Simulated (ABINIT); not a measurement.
Planning a run of ABINIT 10.8.3 on HgS (Cinnabar). The input:

```
acell 3*1.0 Angstrom
rprim 
  4.145000000008 -0.000000000002 0.000000000000
  -2.072500000002 3.589675298694 0.000000000000
  0.000000000000 0.000000000000 9.496000000000
ntypat 2
znucl 80 16
natom 6
typat 1 1 1 2 2 2
xred 
  0.719800000000 0.000000000000 0.666666666667
  0.000000000000 0.719800000000 0.333333333333
  0.280200000000 0.280200000000 0.000000000000
  0.488900000000 0.000000000000 0.166666666667
  0.000000000000 0.488900000000 0.833333333333
  0.511100000000 0.511100000000 0.500000000000
pp_dirpath "pseudos"
pseudos "Hg.upf, S.upf"
ecut 29
ngkpt 3 3 2
nshiftk 1
shiftk 0 0 0
kptopt 1
chksymbreak 0
iscf -2
irdden 1
istwfk *1
nband 159
nbdbuf 14
tolwfr 1e-09
nstep 60
prtvol 0
indata_prefix "in"
outdata_prefix "out"
tmpdata_prefix "tmp"
```

```sh
OMP_NUM_THREADS=1 mpirun -n 16 abinit run.abi > log
```

Q: How long will it take on 16 MPI ranks of Arm Neoverse N1, shared host, and how much memory?

It took 88 s; on shared hardware allow 44 s to 2.9 min. Peak host memory was 1.2 GiB.

[Paths, hosts, dates, memory and timing lines, banners, echoed tables and standing remarks are left out of the program output.]

[Logs are printed without paths, hosts, clocks, repeated set-up lines and the standing remarks that a program may print on its own settings, such as how far it seeks lower states.]

[Runs of the session that timed out or met a known fault of the program may be left out.]

[Hosts, paths, dates, database ids (printed as entryN), source tags and the programs' standing remarks are cut or masked in the printed files.]

[G0W0 gaps are taken among the corrected bands and points alone; a level outside them can change the order at an edge.]

[Where the unnamed code stands beside ABINIT at settings called matched, ABINIT's density can come from a denser mesh and the files from another edition; pairs whose starting gaps differed by over 0.03 eV were left out, so agreement reads better than it is.]
